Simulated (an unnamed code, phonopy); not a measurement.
# CaF2 (Fluorite, Fm-3m): thermal expansion from first principles, part 2 of 2

How much does CaF2 (Fluorite) expand with temperature?

What experiment has found for this phase:
- heat capacity C_P per formula unit 68.7 J/mol/K near room temperature (given in “High-Throughput Prediction of Finite-Temperature Properties using the Quasi-Harmonic Approximation”, 2016, arXiv:1603.06924)

unnamed code; DFT LDA, scalar-relativistic, plane waves, PAW.

So far. Step 2 (A first coarse run): The start is under -6.5 GPa at this level and looks like an insulator or semiconductor on this mesh. Step 4 (Tight relaxation): The residual pressure is -0.0032 GPa, small enough for phonons.

### 5. A new level, relaxed again

The functional, the potentials or the cutoff change, so the crystal is relaxed again at the new setting.

Input file input.yaml:

```yaml
crystal:
  lattice:
    - [0.0, 2.662989255, 2.662989255]
    - [2.662989255, 0.0, 2.662989255]
    - [2.662989255, 2.662989255, 0.0]
  atoms:
    - { symbol: Ca, position: [0.0, 0.0, 0.0] }
    - { symbol: F, position: [0.25, 0.25, 0.25] }
    - { symbol: F, position: [0.75, 0.75, 0.75] }
kpoints:
  mp_grid: { grid: [8, 8, 8] }
hamiltonian:
  xc: lda
scf:
  occupations: { method: fixed }
output:
  forces: true
  stress: true
  eigenvalues: true
basis:
  ecutwfc: 320.0
relax:
  adjacent_minimum: "off"
  f_tol: 0.001
  max_steps: 60
  cell: { stress_tol: 0.01 }
```

Started as:

```
dft run input.yaml --threads 4 --pin off --max-ram 16384MiB --backend cpu --events-out ev --progress --plain --runs-dir out
```

Numbers of over 12 decimals in the logs are rounded to 6 here.

The log of the run:

```text
Warning: basis.ecutwfc = 320 eV is below the records' recommended 420 eV, and the density's cutoff is lower with it unless basis.ecutrho_ratio is high enough to keep the records' density cutoff: compare with a run at a higher cutoff
[...]
Crystal: 3 atoms, lattice volume = 37.769 Å³
Basis set: ecut = 320 eV, 531 PW (Γ)
[...]
k-point 28: bands = [... 8 lower, 2.5234, 2.5234, 3.3567, 3.5785, 12.1473, 13.7431, 14.0415, 14.0415]
--- Relaxed structure (9 steps of the walk, 9 accepted, 5 SCFs on fresh bases) ---
[...]
cell:  # Å, volume = 37.6054 Å³
    - [0, 2.659133, 2.659133]
    - [2.659133, 0, 2.659133]
    - [2.659133, 2.659133, 0]
  atoms:
    - { symbol: Ca, position: [0, 0, 0] }
    - { symbol: F, position: [0.25, 0.25, 0.25] }
    - { symbol: F, position: [0.75, 0.75, 0.75] }
[key lines of the parts left out:]
SCF converged after 6 iterations
Free energy (F): -3365.900590 eV
Fermi energy:    3.705362 eV
P = ⅓ Tr σ = -0.0054 GPa (-0.054 kbar)
```

Wall time 4.3 s (4 threads of Arm Neoverse V1, shared host); peak memory 0.28 GiB.

Relaxation path:

```csv
step,energy less that of the first step (eV),largest force component (eV/Å),pressure (GPa),volume (Å³)
1,0.0000,0.0000,-0.47,37.77
2,-0.0188,0.0000,0.35,37.64
3,-0.0108,0.0000,0.00,37.69
4*,0.0057,0.0000,-0.22,37.69
5,0.0006,0.0000,-0.05,37.66
6,-0.0008,0.0000,0.00,37.65
7*,0.0023,0.0000,-0.11,37.65
8,-0.0011,0.0000,-0.02,37.62
9,-0.0019,0.0000,0.00,37.62
10*,0.0027,0.0000,-0.03,37.62
11,0.0015,0.0000,0.00,37.61
12*,0.0015,0.0000,-0.01,37.61
13,0.0009,0.0000,0.00,37.61
14*,0.0009,0.0000,-0.01,37.61
```

Relaxation steps marked * repeat the geometry before them on a plane-wave basis chosen anew for their cell, so energy and pressure can jump there.

Forces are held to the 48 operations that the run works with; a distortion that breaks them can't arise in this run.

```csv
"conventional cell, symmetrised",before,after,change
a (Å),5.326,5.318,-0.1 %
b (Å),5.326,5.318,-0.1 %
c (Å),5.326,5.318,-0.1 %
volume (Å³/atom),12.59,12.54,-0.4 %
```

Final coordinates:

```xyz
3
Lattice="0.0000 2.6591 2.6591 2.6591 0.0000 2.6591 2.6591 2.6591 0.0000" Properties=species:S:1:pos:R:3 pbc="T T T"
Ca    0.0000    0.0000    0.0000
F     1.3296    1.3296    1.3296
F     3.9887    3.9887    3.9887
```

This step gave:

```
pressure          : -0.005437 GPa
gap on the k-mesh : 7.380 eV
volume per atom   : 12.54 Å³
```

The residual pressure is -0.0054 GPa, small enough for phonons.

### 6. The quasi-harmonic study

The study relaxes the crystal at several strains, solves the phonons on some of them and minimises the free energy at each temperature (static energy, vibrations, the electrons in a metal, and PV under a set pressure); the q-mesh sets how far the force constants reach.

input.yaml, the sections that differ from step 5:

```yaml
crystal:
  lattice:
    - [0.0, 2.6591333956, 2.6591333956]
    - [2.6591333956, 0.0, 2.6591333956]
    - [2.6591333956, 2.6591333956, 0.0]
  atoms:
    - { symbol: Ca, position: [0.0, 0.0, 0.0] }
    - { symbol: F, position: [0.25, 0.25, 0.25] }
    - { symbol: F, position: [0.75, 0.75, 0.75] }
output:
  eigenvalues: true
phonons:
  method: dfpt
  qmesh: [4, 4, 4]
  temperatures: { t_max: 800.0, t_step: 50 }
  thermal_expansion: {}
# kpoints, hamiltonian, scf, basis: as in step 5
# relax: removed
```

The log of the run:

```text
[...]
Warning: basis.ecutrho_ratio = 4 (ecutrho = 1280 eV) is below the records' recommended 1680 eV
Warning: phonons: the dynamical matrix that this run interpolates holds no multipole term above the dipole-dipole one, and a site of this crystal is no centre of inversion, so its interpolated transverse optical and acoustic branches and sound speeds can stay off near Gamma, and the density of states and the thermodynamics with them. What a run solves at a wave vector of phonons.qpoints, Gamma apart, where the deck admits one, is free of this, and under fd what a larger phonons.supercell samples
[...]
Crystal: 3 atoms, lattice volume = 37.605 Å³
Basis set: ecut = 320 eV, 531 PW (Γ), exchange–correlation on 48×48×48 points (8 copies of the dense FFT grid, shifted against one another)
Bands: 16, of which v1, the nominal top of the filled ones, is band 12 counted from 1 (11 counted from 0)
Symmetry: 48 space group operations
[...]
k-points: 29 of 512
[...]
SCF iter   1: F=—  HF=-3365.967650 eV  |F-HF|=—  |Δ(HF+E_count)|=         —  Δρ=3.39e-2  dr2=2.01e-1  ethr=1.77e-3  ⟨swp⟩=4.3  Hψ=2361  notcnv=0  defer=24
[...]
SCF iter   8: F=-3365.900591 eV  HF=-3365.900591 eV  |F-HF|=9.09e-13  |Δ(HF+E_count)|=  1.26e-10  Δρ=6.14e-8  dr2=1.03e-12  ethr=1.00e-12  ⟨swp⟩=7.7  Hψ=2837  notcnv=0
SCF 1 converged in 8 iterations: F = -3365.900591 eV  dr2 = 1.03e-12
[...]
relax step   1: F+E_penalty+E_count = -3365.90059104 eV  Δ(F+E_penalty+E_count) = +0.000e0 eV  max|allowed force component| = 7.710e-18 eV/Å  Δτ_max = 0.0000 Å  (8 SCF iters, accepted)
SCF converged after 8 iterations
Free energy (F): -3365.900591 eV
[...]
Internal energy: -3365.900591 eV  (E = F + TS)
E sigma→0 (E₀):  -3365.900591 eV
Fermi energy:    3.705361 eV
[...]
--- Stress (GPa, compression-positive) ---
       -0.005449      -0.000000      -0.000000
        0.000000      -0.005449       0.000000
       -0.000000       0.000000      -0.005449
  P = ⅓ Tr σ = -0.0054 GPa (-0.054 kbar)
--- Band table (eV; the first three rows and the last of 29) ---
  k-point 0: bands = [... 8 lower, 1.2170, 3.3783, 3.3783, 3.3783, 11.0856, 13.0367, 13.0367, 15.5158]
  k-point 1: bands = [... 8 lower, 1.4178, 3.1783, 3.2989, 3.2989, 11.5030, 13.0820, 13.0820, 15.3631]
  k-point 2: bands = [... 8 lower, 1.7915, 2.7999, 3.1134, 3.1134, 12.4311, 13.1804, 13.1804, 15.0959]
  k-point 28: bands = [... 8 lower, 2.5234, 2.5234, 3.3567, 3.5785, 12.1473, 13.7431, 14.0415, 14.0415]
── thermal expansion: 3 new cells, 3 in all ──
thermal expansion: relaxation of cell 2
thermal expansion: relaxation of cell 3
── thermal expansion: 2 new cells, 5 in all ──
thermal expansion: relaxation of cell 4
thermal expansion: lower-state search of cell 4
thermal expansion: phonons of cell 4
thermal expansion: relaxation of cell 5
thermal expansion: phonons of cell 5
── thermal expansion: 6 new cells, 11 in all ──
thermal expansion: relaxation of cell 6
thermal expansion: relaxation of cell 7
thermal expansion: relaxation of cell 8
thermal expansion: relaxation of cell 9
thermal expansion: relaxation of cell 10
thermal expansion: relaxation of cell 11
thermal expansion: phonons of cell 6
thermal expansion: phonons of cell 7
thermal expansion: phonons of cell 8
WARN: thermal expansion: scattered_undisplaced_shifts: the energies of the phonon calculations with no ion displaced, minus the static ones, do not follow the volume (cell 4 -0.00, cell 5 +30.33, cell 6 +73.92, cell 7 +117.00, cell 8 +161.95 meV an atom). One lies 6.17 meV an atom off the line through the others, and one 3.40 off that through all. In a new run, set SCF settings or starting moments that lead all calculations to one electronic state, or raise basis.ecutwfc if it is too low to compare them
--- Relaxed structure (1 steps of the walk, 1 accepted, 0 SCFs on fresh bases) ---
  F+E_penalty+E_count = -3365.90059104 eV   max|allowed force component| = 7.710e-18 eV/Å
  atoms:
    - { symbol: Ca, position: [0.0, 0.0, 0.0] }
    - { symbol: F, position: [0.25, 0.25, 0.25] }
    - { symbol: F, position: [0.75, 0.75, 0.75] }
--- Thermal expansion: 11 cells in 3 rounds, 0 GPa ---
  no lower state was reached at cell 4
  without vibrations: a 3.75812, b 3.75812, c 3.75812 Å, V 37.5316 Å³, B 106.63 GPa
  at 0 K: a 3.77154, b 3.77154, c 3.77154 Å, V 37.9351 Å³, B 102.21 GPa
  zero-point expansion: a +0.357, b +0.357, c +0.357, V +1.075 %
      T/K        a/Å        b/Å        c/Å       V/Å³ | expansion of a, b, c, V (1e-6/K)   | that of V in the mean from 25 °C | C_P, C_V (J/mol K of the cell) | B_T, B_S (GPa)
     0.00    3.77154    3.77154    3.77154    37.9351 |    0.00    0.00    0.00    0.00 |   28.57 |     0.000     0.000 |   102.21   102.21
   100.00    3.77229    3.77229    3.77229    37.9579 |    6.56    6.56    6.56   19.69 |   39.98 |    27.919    27.829 |   101.51   101.84
   200.00    3.77641    3.77641    3.77641    38.0824 |   14.13   14.13   14.13   42.39 |   47.55 |    56.252    55.437 |    98.82   100.27
   298.15    3.78231    3.78231    3.78231    38.2609 |   17.28   17.28   17.28   51.84 |       - |    66.869    65.103 |    95.66    98.25
   350.00    3.78580    3.78580    3.78580    38.3672 |   18.32   18.32   18.32   54.96 |   53.54 |    69.922    67.627 |    93.94    97.13
   450.00    3.79305    3.79305    3.79305    38.5879 |   19.86   19.86   19.86   59.57 |   56.28 |    73.783    70.421 |    90.62    94.94
   550.00    3.80084    3.80084    3.80084    38.8260 |   21.12   21.12   21.12   63.36 |   58.64 |    76.401    71.894 |    87.31    92.79
   650.00    3.80910    3.80910    3.80910    39.0796 |   22.29   22.29   22.29   66.86 |   60.82 |    78.505    72.756 |    84.07    90.71
   750.00    3.81781    3.81781    3.81781    39.3486 |   23.43   23.43   23.43   70.30 |   62.91 |    80.406    73.300 |    80.90    88.74
   800.00    3.82234    3.82234    3.82234    39.4889 |   24.01   24.01   24.01   72.03 |   63.95 |    81.332    73.499 |    79.35    87.81
  the static fit leaves 1.087 meV an atom of the energies and, of the stresses, 0.116 GPa of each cell's largest along a strain (root mean squares over the cells), whose Pulay part it has at -22.468 GPa
  that is over 3 times the errors that the fit assumes: the cutoff is low, the static energy bends more than the fit holds, or the electrons of a cell stand otherwise than in the rest
  vibrations' free energy: its fit leaves 0.0002 meV an atom at the most
  the electrons' free energy at temperature is not in it: every band gap is over 0.83 eV
  free energies summed between the sampled wave vectors
  estimated error of the fitted expansion in any direction: up to 1.239e-6/K, at 700 K (an estimate, not a bound: it was exceeded on models of known expansion)
  by sums over the sampled wave vectors an expansion of the volume parts by up to 0.23e-6/K
  by a static energy of one degree less an expansion of the volume parts by up to 1.51e-6/K
  band gaps on the cells' k-points are 6.832 to 7.618 eV
  scattered_undisplaced_shifts: the energies of the phonon calculations with no ion displaced, minus the static ones, do not follow the volume (cell 4 -0.00, cell 5 +30.33, cell 6 +73.92, cell 7 +117.00, cell 8 +161.95 meV an atom). One lies 6.17 meV an atom off the line through the others, and one 3.40 off that through all. In a new run, set SCF settings or starting moments that lead all calculations to one electronic state, or raise basis.ecutwfc if it is too low to compare them
```

The job ended after 5.9 min (4 threads; peak memory 0.83 GiB; 23 min of CPU time).

Numbers from this step:

```
pressure                                         : -0.005449 GPa
volume expansion coefficient at 298 K            : 51.84 1e-6/K
C_P at 298 K                                     : 22.29 J/mol-atom/K
entropy at 298 K                                 : 22.4 J/mol-atom/K
isothermal bulk modulus at 298 K                 : 95.66 GPa
Grüneisen parameter at 298 K                     : 1.755
volume at 298 K                                  : 12.75 Å³/atom
principal linear expansion coefficients at 298 K : 17.28, 17.28, 17.28 1e-6/K
```

Strained cells of the study; zero-point energy where phonons were solved; the pressures are stresses at a fixed cutoff and can carry an offset from the finite basis. Expansion cells, by row:

```csv
cell,|a| (Å),|b| (Å),|c| (Å),V (Å³/atom),E - E_lowest (meV/atom),"pressure, compression positive (GPa)",gap (eV),zero-point energy (meV/atom)
1,3.761,3.761,3.761,12.54,0.674,-22.66,7.38,-
2,3.791,3.791,3.791,12.84,3.222,-24.49,7.215,-
3,3.731,3.731,3.731,12.24,1.504,-20.47,7.545,-
4,3.755,3.755,3.755,12.48,2.966,-22.46,7.411,50.4
5,3.774,3.774,3.774,12.67,0.901,-23.48,7.306,49.09
6,3.801,3.801,3.801,12.94,5.375,-25.09,7.158,47.23
7,3.824,3.824,3.824,13.18,10.09,-26.2,7.104,45.68
8,3.848,3.848,3.848,13.43,19.59,-27.35,6.986,44.15
9,3.718,3.718,3.718,12.11,3.821,-19.48,7.618,-
10,3.736,3.736,3.736,12.3,0,-20.84,7.513,-
11,3.878,3.878,3.878,13.75,33.24,-28.52,6.832,-
```

Quasi-harmonic; a, b, c are the run's own cell vectors. Expansion, by row:

```csv
T (K),a (Å),b (Å),c (Å),alpha (deg),beta (deg),gamma (deg),cell volume (Å³/cell),alpha_a (1e-6/K),alpha_b (1e-6/K),alpha_c (1e-6/K),alpha_V (1e-6/K),C_P (J/mol-atom/K),C_V (J/mol-atom/K),S (J/mol-atom/K),B_T (GPa),B_S (GPa),Grueneisen,extrapolation,fit error (1e-6/K)
0,3.772,3.772,3.772,60,60,60,37.94,0,0,0,0,0,0,0,102.2,102.2,-,0,0
50,3.772,3.772,3.772,60,60,60,37.94,1.19,1.19,1.19,3.56,2.095,2.095,0.694,102.2,102.2,1.321,0,0.05
100,3.772,3.772,3.772,60,60,60,37.96,6.56,6.56,6.56,19.69,9.306,9.276,4.281,101.5,101.8,1.641,0,0.25
150,3.774,3.774,3.774,60,60,60,38.01,11.21,11.21,11.21,33.62,15.18,15.05,9.253,100.3,101.2,1.71,0,0.44
200,3.776,3.776,3.776,60,60,60,38.08,14.13,14.13,14.13,42.39,18.75,18.48,14.15,98.82,100.3,1.733,0,0.58
250,3.779,3.779,3.779,60,60,60,38.17,16.01,16.01,16.01,48.02,20.93,20.5,18.59,97.23,99.27,1.746,0,0.69
298.1,3.782,3.782,3.782,60,60,60,38.26,17.28,17.28,17.28,51.84,22.29,21.7,22.4,95.66,98.25,1.755,0,0.79
300,3.782,3.782,3.782,60,60,60,38.26,17.32,17.32,17.32,51.96,22.33,21.74,22.54,95.6,98.21,1.755,0,0.8
350,3.786,3.786,3.786,60,60,60,38.37,18.32,18.32,18.32,54.96,23.31,22.54,26.06,93.94,97.13,1.764,0,0.89
400,3.789,3.789,3.789,60,60,60,38.48,19.14,19.14,19.14,57.43,24.03,23.09,29.22,92.28,96.04,1.773,0,0.98
450,3.793,3.793,3.793,60,60,60,38.59,19.86,19.86,19.86,59.57,24.59,23.47,32.08,90.62,94.94,1.781,0,1.05
500,3.797,3.797,3.797,60,60,60,38.7,20.51,20.51,20.51,61.52,25.06,23.75,34.7,88.96,93.86,1.79,0,1.12
550,3.801,3.801,3.801,60,60,60,38.83,21.12,21.12,21.12,63.36,25.47,23.96,37.11,87.31,92.79,1.799,0,1.17
600,3.805,3.805,3.805,60,60,60,38.95,21.71,21.71,21.71,65.13,25.83,24.13,39.34,85.68,91.74,1.809,0,1.21
650,3.809,3.809,3.809,60,60,60,39.08,22.29,22.29,22.29,66.86,26.17,24.25,41.42,84.07,90.71,1.818,0,1.23
700,3.813,3.813,3.813,60,60,60,39.21,22.86,22.86,22.86,68.58,26.49,24.35,43.37,82.47,89.71,1.828,0,1.24
750,3.818,3.818,3.818,60,60,60,39.35,23.43,23.43,23.43,70.3,26.8,24.43,45.21,80.9,88.74,1.839,0,1.23
800,3.822,3.822,3.822,60,60,60,39.49,24.01,24.01,24.01,72.03,27.11,24.5,46.95,79.35,87.81,1.849,0,1.21
```

Table of expansion coefficient by temperature; values in 1e-6/K:

```csv
temperature (K),volume,principal 1
0,0,0
50,3.56,1.19
100,19.7,6.56
150,33.6,11.2
200,42.4,14.1
250,48.0,16.0
298,51.8,17.3
300,52.0,17.3
350,55.0,18.3
400,57.4,19.1
450,59.6,19.9
500,61.5,20.5
550,63.4,21.1
600,65.1,21.7
650,66.9,22.3
700,68.6,22.9
750,70.3,23.4
800,72.0,24.0
```

At 298 K the volume expansion is 51.8 × 10⁻⁶/K and B_T is 95.7 GPa.

### 7. Quasi-harmonic fit by phonopy

This step: DFT LDA, scalar-relativistic, plane waves, PAW (phonopy 4.10.0).

Numbers from this step:

```
volume expansion coefficient at 300 K : 35.73 1e-6/K
isothermal bulk modulus at 300 K      : 138.9 GPa
C_P at 300 K                          : 22.24 J/mol-atom/K
Grüneisen parameter at 300 K          : 1.758
```

The energy (each curve on its own zero) by volume; values in meV/atom:

```csv
volume (Å³/atom),static,F at 0 K,F at 300 K,F at 800 K
12.481,2.06,5.16,7.67,15.5
12.669,0,1.78,3.31,7.98
12.945,4.47,4.4,4.43,4.42
13.183,9.19,7.56,6.23,2.12
13.426,18.7,15.5,12.8,4.41
```

Phonopy-qha, vinet fit of F(V) at each temperature. Qha vinet, by row:

```csv
T (K),fitted volume (Å³/atom),alpha_V (1e-6/K),B_T (GPa),C_P (J/mol-atom/K),Grueneisen
100,12.75,13,153.6,9.097,1.619
150,12.76,22.1,150.9,15.13,1.684
200,12.77,28.33,147.3,18.75,1.727
250,12.79,32.55,143.3,20.89,1.747
300,12.82,35.73,138.9,22.24,1.758
350,12.84,38.4,134.3,23.15,1.766
400,12.87,40.86,129.4,23.82,1.773
450,12.89,43.27,124.5,24.33,1.78
500,12.92,45.75,119.3,24.76,1.788
550,12.95,48.38,114,25.14,1.795
600,12.98,51.26,108.6,25.48,1.804
650,13.02,54.47,103,25.82,1.813
700,13.05,58.11,97.19,26.17,1.823
750,13.09,62.3,91.26,26.53,1.835
```

Table of volume expansion coefficient by temperature; values in 1e-6/K:

```csv
temperature (K),"phonopy-qha, Vinet",unnamed code's own study
100,13,19.7
150,22.1,33.6
200,28.3,42.4
250,32.5,48.0
300,35.7,52.0
350,38.4,55.0
400,40.9,57.4
450,43.3,59.6
500,45.8,61.5
550,48.4,63.4
600,51.3,65.1
650,54.5,66.9
700,58.1,68.6
750,62.3,70.3
```

The fit gives a volume expansion of 35.7 × 10⁻⁶/K at 300 K, against 51.8 at 298 K from the study itself, whose static fit uses more cells.

### 8. Outcome

| Property | Result |
| --- | --- |
| settings of these figures | LDA, 320 eV, k 8×8×8, q 4×4×4 |
| volume expansion coefficient at 298 K | 51.84 1e-6/K |
| C_P at 298 K | 22.29 J/mol-atom/K |
| entropy at 298 K | 22.4 J/mol-atom/K |
| isothermal bulk modulus at 298 K | 95.66 GPa |
| Grüneisen parameter at 298 K | 1.755 |
| volume at 298 K | 12.75 Å³/atom |
| principal linear expansion coefficients at 298 K | 17.28, 17.28, 17.28 1e-6/K |

Near room temperature CaF2 (Fluorite) expands by 51.8 × 10⁻⁶/K in volume by LDA, with C_P = 22.3 J/(mol K) per mole of atoms and B_T = 95.7 GPa. C_P at room temperature is 89 % of the classical 3R an atom; C_V is 87 %, and the rest is expansion work. A measured heat capacity per formula unit near room temperature is 68.7 J/mol/K (arXiv:1603.06924); the calculated 66.9 J/mol/K differs by -3 %. The cutoff of this run lies below the one recommended for its potentials. The interpolation has no quadrupole term, so branches near the zone centre are less sure, since this crystal has sites that are not centres of inversion. The PAW files were made for PBE and are used here under another functional, for which the program regenerates the frozen cores. The cell of these runs is 8 % smaller in volume than the database cell; frequencies and all that rests on them shift with it.

[Logs are printed without paths, hosts, clocks, repeated set-up lines and the standing remarks that a program may print on its own settings, such as how far it seeks lower states.]

[Hosts, paths, dates, database ids (printed as entryN), source tags and the programs' standing remarks are cut or masked in the printed files.]

[A step with changed settings may run another functional than the one named; its input shows which.]
